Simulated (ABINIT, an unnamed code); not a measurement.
# AlAs (F-43m): Bethe-Salpeter spectra with ABINIT, part 3 of 3

Wanted: excitons and ε₂ of AlAs (F-43m).

ABINIT 10.8.3.22 (patched build) and the unnamed code; LDA and many-body steps on it, plane waves. Known limits of the many-body steps: not at the basis limit; exchange with frozen shells missing; no spin-orbit coupling; coarse k mesh; bindings not settled in the k mesh.

So far. Step 13 (Empty states on the mesh, 6×6×6 mesh, 23 bands): On this mesh the gap is 1.422 eV.

## 14. Denser, shifted k mesh (6×6×6)

This step: Bethe-Salpeter equation on LDA with a scissors shift, plane waves, norm-conserving pseudopotentials.

run.abi reads:

```
acell 3*1.0 Angstrom
rprim 
  0.000000000000 2.830400000000 2.830400000000
  2.830400000000 0.000000000000 2.830400000000
  2.830400000000 2.830400000000 -0.000000000000
ntypat 2
znucl 13 33
natom 2
typat 1 2
xred 
  0.000000000000 0.000000000000 0.000000000000
  0.250000000000 0.250000000000 0.250000000000
pp_dirpath "pseudos"
pseudos "Al.upf, As.upf"
ecut 34
ngkpt 6 6 6
nshiftk 1
shiftk 0.11 0.21 0.31
kptopt 3
chksymbreak 0
istwfk *1
occopt 1
irdwfk 1
optdriver 99
bs_calctype 1
mbpt_sciss 0.831 eV
bs_loband 7
nband 13
bs_exchange_term 1
bs_coulomb_term 21
bs_coupling 0
bs_algorithm 2
bs_freq_mesh 0 9 0.05 eV
zcut 0.15 eV
ecuteps 3
ecutwfn 17
inclvkb 2
mdf_epsinf 9.55
irdden 1
bs_haydock_niter 300
bs_haydock_tol -0.02 0
indata_prefix "in"
outdata_prefix "out"
tmpdata_prefix "tmp"
```

Command:

```console
> abinit run.abi > log
```

Numbers of over 12 decimals in the logs are rounded to 6 here.

What it wrote:

```text
.Version 10.8.3.22 of ABINIT. v10.8.2 released Aug 2026.

 Symmetries : space group F-4 3 m (#216); Bravais cF (face-center cubic)
[... echo of the input left out ...]
== DATASET  1 ==================================================================
-   mpi_nproc: 1, omp_nthreads: -1 (-1 if OMP is not activated)

--- !DatasetInfo
iteration_state: {dtset: 1, }
dimensions: {natom: 2, nkpt: 216, mband: 13, nsppol: 1, nspinor: 1, nspden: 1, mpw: 1036, }
cutoff_energies: {ecut:  17.0, pawecutdg:  -1.0, }
[...]
0.0500  10.9621   0.0102   9.2672   0.0054  10.0813   0.0073
   0.1000  10.9671   0.0204   9.2698   0.0108  10.0849   0.0147
[...]
0.4000  11.0696   0.0839   9.3239   0.0438  10.1586   0.0599
   0.4500  11.0992   0.0951   9.3393   0.0495  10.1798   0.0678

== END DATASET(S) ==============================================================
================================================================================

 -outvars: echo values of variables after computation  --------
           etotal      0.0000000000E+00
            nband          13
             nkpt         216
          spgroup         216
 [... the other variables as echoed above ...]

 Calculation completed.
```

Hardware: 1 MPI rank of Arm Neoverse V2, shared host.

Numbers from this step:

```yaml
direct_gap_of_the_transition_levels: 2.917 eV
transitions_in_the_window: 2592
coulomb_term_of_one_mesh_cell: 0.2002 eV
```

## 15. Negative scissors

run.abi, as its differences from that of step 14:

```diff
@@ -15,6 +15,6 @@
 ecut 34
-ngkpt 6 6 6
+ngkpt 4 4 4
 nshiftk 1
-shiftk 0.11 0.21 0.31
-kptopt 3
+shiftk 0 0 0
+kptopt 1
 chksymbreak 0
@@ -25,18 +25,15 @@
 bs_calctype 1
-mbpt_sciss 0.831 eV
+mbpt_sciss -3.0 eV
 bs_loband 7
-nband 13
+nband 11
 bs_exchange_term 1
-bs_coulomb_term 21
+bs_coulomb_term 11
 bs_coupling 0
-bs_algorithm 2
-bs_freq_mesh 0 9 0.05 eV
+bs_algorithm 1
+bs_freq_mesh 0 2 0.05 eV
 zcut 0.15 eV
-ecuteps 3
+ecuteps 3.6
 ecutwfn 17
 inclvkb 2
-mdf_epsinf 9.55
-irdden 1
-bs_haydock_niter 300
-bs_haydock_tol -0.02 0
+irdscr 1
 indata_prefix "in"
```

Command:

```console
> abinit run.abi > log
```

What it wrote:

```text
.Version 10.8.3.22 of ABINIT. v10.8.2 released Aug 2026.

 Symmetries : space group F-4 3 m (#216); Bravais cF (face-center cubic)
[... echo of the input left out ...]
== DATASET  1 ==================================================================
-   mpi_nproc: 1, omp_nthreads: -1 (-1 if OMP is not activated)

--- !DatasetInfo
iteration_state: {dtset: 1, }
dimensions: {natom: 2, nkpt: 8, mband: 11, nsppol: 1, nspinor: 1, nspden: 1, mpw: 1036, }
cutoff_energies: {ecut:  17.0, pawecutdg:  -1.0, }
electrons: {nelect:   1.80000000E+01, charge:   0.00000000E+00, occopt:   1.00000000E+00, tsmear:   1.00000000E-02, }

 Exciton: Calculation of dielectric properties by solving the Bethe-Salpeter equation
 in frequency domain and reciprocal space on a transitions basis set.
 Based on a program developed by L. Reining, V. Olevano, F. Sottile,
 S. Albrecht, and G. Onida. Incorporated in ABINIT by M. Giantomassi.

.Using double precision arithmetic ; gwpc =  8

[... cell and pseudopotentials left out ...]
--------------------------------------------------------------------------------

 ==== K-mesh for the wavefunctions ====
 Number of points in the irreducible wedge :     8
[... list of points left out ...]
 Together with 24 symmetry operations and time-reversal symmetry
 yields    64 points in the full Brillouin Zone.

 ==== Q-mesh for the screening function ====
 Number of points in the irreducible wedge :     8
[... list of points left out ...]
 Together with 24 symmetry operations and time-reversal symmetry
 yields    64 points in the full Brillouin Zone.

 vcoul_init : cutoff-mode = AUXILIARY_FUNCTION
 q-points for optical limit:   1
     1)      0.000010    0.000020    0.000030
 setmesh: FFT mesh size selected  =    24x   24x   24
[...]
q = (  0.851269  0.000000  0.851269) [r.l.u.]
 q = (  0.851269  0.851269  0.000000) [r.l.u.]
 Number of electrons calculated from density =   17.6258; Expected =   18.0000
 average of density, n =  0.057594
 r_s =    1.6064
 omega_plasma =   23.1497 [eV]

. Writing resonant excitonic Hamiltonian on file out_BSR; file size=   0.00 [Gb].
 Direct diagonalization of the resonant excitonic Hamiltonian, Matrix size= 384
. Using LAPACK sequential version.
 Excitonic eigenvalues in eV up to n=   32
  -0.21913  -0.20269  -0.19262  -0.17825  -0.16253  -0.14760  -0.14004  -0.13661
  -0.13223  -0.13057  -0.12299  -0.12058  -0.11925  -0.11023  -0.10342  -0.08327
  -0.01210  -0.00801  -0.00086   0.00666   0.01208   0.02108   0.02926   0.03411
   0.33554   0.34222   0.34468   0.35529   0.35758   0.35956   0.65900   0.66036

 First excitonic eigenvalue=   -0.22 [eV]
 Last  excitonic eigenvalue=    7.67 [eV]

 GW  direct gap       0.00  0.00 [eV]
 EXC direct gap       0.00  0.00 [eV]
 EXC binding energy  -0.00  0.00 [eV]

 Excitonic eigenvalues up to the GW energy gap [eV]

 Macroscopic dielectric function:
 omega [eV] <KS_RPA_nlf>  <GW_RPA_nlf>  <BSE>
   0.0000  16.3727   0.0000 -11.2672   0.0000  25.7330   0.0000
   0.0500  16.3771   0.0269  -6.4173 -13.6964  26.4220  -3.9367
   0.1000  16.3904   0.0539   3.7705 -21.0489  30.0470  -8.0224
[...]
0.4000  16.6623   0.2274  32.6452   0.2304  44.4177  14.9418
   0.4500  16.7420   0.2599  32.1359   3.7164  43.9475  16.5636

 Writing KS-RPA macroscopic dielectric function without local fields to file: out_RPA_NLF_MDF
 Writing GW-RPA macroscopic dielectric function without local fields to file: out_GW_NLF_MDF
 Writing EXC Macroscopic dielectric function to file: out_EXC_MDF

== END DATASET(S) ==============================================================
================================================================================

 -outvars: echo values of variables after computation  --------
           etotal      0.0000000000E+00
            nband          11
             nkpt           8
          spgroup         216
 [... the other variables as echoed above ...]

 Calculation completed.
```

Hardware: 1 MPI rank.

The run ended normally, though the input holds a fault or crude settings.

The fault put into this input: negative scissors.

## 16. The runs together

```tsv
run	mesh	transitions	broadening (eV)	direct gap (eV)	lowest state (eV)	binding (eV)	mesh cell's term (eV)	tallest peak (eV)	height
excitons	4×4×4	768	0.15	2.666	2.491	0.175	0.184	3.45	60.2
triplet (no exchange term)	4×4×4	768	0.15	2.666	2.462	0.204	0.184	-	-
beyond Tamm-Dancoff	4×4×4	768	0.15	2.666	2.490	0.176	0.184	3.45	58.5
RPA with local fields (no direct term)	4×4×4	768	0.15	2.666	-	-	-	5.10	52.7
model screening	4×4×4	768	0.15	2.666	-	-	0.300	3.40	55.9
shifted k mesh (4×4×4)	4×4×4	768	0.15	3.162	-	-	0.300	4.70	31.8
denser, shifted k mesh (6×6×6)	6×6×6	2592	0.15	2.917	-	-	0.200	4.60	34.6
```

## 17. Summary of results

```yaml
excitons: lowest state 2.491 eV (not settled in the k mesh)
triplet_no_exchange_term: lowest state 2.462 eV (not settled in the k mesh)
beyond_tamm_dancoff: lowest state 2.490 eV (not settled in the k mesh)
rpa_with_local_fields_no_direct_term: tallest peak 5.1 eV
model_screening: tallest peak 3.4 eV
shifted_k_mesh_4x4x4: tallest peak 4.7 eV
denser_shifted_k_mesh_6x6x6: tallest peak 4.6 eV
```

What this shows: On the 4×4×4 mesh the lowest exciton lies at 2.491 eV, 0.175 eV below the direct gap; one cell of the mesh carries a screened Coulomb term of 0.18 eV, so this binding is not shown settled. The rigid shift leaves the direct gap −0.20 eV from the G0W0 value, so all exciton energies with it are off by about as much; bindings are little touched. Triplet (no exchange term), against «excitons (4×4×4)»: the lowest state moves by −0.028 eV (keys changed: bs_exchange_term and bs_freq_mesh). Triplets are dark. Beyond Tamm-Dancoff, against «excitons (4×4×4)»: the lowest state stays within 0.01 eV (keys changed: bs_coupling and bs_freq_mesh). RPA with local fields (no direct term), against «excitons (4×4×4)»: the tallest peak goes from 3.45 eV to 5.10 eV (keys changed: bs_coulomb_term, bs_algorithm, bs_haydock_niter and bs_haydock_tol). Model screening, against «excitons (4×4×4)»: the tallest peak goes from 3.45 eV to 3.40 eV (keys changed: bs_coulomb_term, bs_algorithm, irdscr, mdf_epsinf, irdden, bs_haydock_niter and bs_haydock_tol). Shifted k mesh (4×4×4), against «model screening (4×4×4)»: the tallest peak goes from 3.40 eV to 4.70 eV (keys changed: shiftk, kptopt and ecuteps). Denser, shifted k mesh (6×6×6), against «shifted k mesh (4×4×4)»: the tallest peak goes from 4.70 eV to 4.60 eV (keys changed: ngkpt). For «beyond Tamm-Dancoff» the program prints the energy to 0.01 eV alone, so further digits and smaller shifts mean nothing. A rigid shift treats all transitions alike. In the G0W0 table the openings from the upper filled bands to the empty bands at the same k run from +0.97 to +1.10 eV (median +1.01), where the shift is +0.83 eV, so peaks stand off by such differences. Lines within a few meV of each other can be one level split by numerical noise, or distinct levels. Screening is static and electronic alone, and only transitions inside the band window count. The 4×4×4 mesh is coarse for this cell, which bears on the long-range parts of exchange and screening. The norm-conserving file of at least one element keeps a d shell over frozen s and p shells of the same row. Exchange with those shells is missing from the self-energy, an error of 0.3 to 0.9 eV in cases checked, whose sign depends on which edge lies on those atoms. The many-body steps are scalar-relativistic: spin-orbit coupling is not in them.

[Paths, hosts, dates, memory and timing lines, banners, echoed tables and standing remarks are left out of the program output.]

[Logs are printed without paths, hosts, clocks, repeated set-up lines and the standing remarks that a program may print on its own settings, such as how far it seeks lower states.]

[Runs of the session that timed out or met a known fault of the program may be left out.]

[Hosts, paths, dates, database ids (printed as entryN), source tags and the programs' standing remarks are cut or masked in the printed files.]

[G0W0 gaps are taken among the corrected bands and points alone; a level outside them can change the order at an edge.]

[Where the unnamed code stands beside ABINIT at settings called matched, ABINIT's density can come from a denser mesh and the files from another edition; pairs whose starting gaps differed by over 0.03 eV were left out, so agreement reads better than it is.]
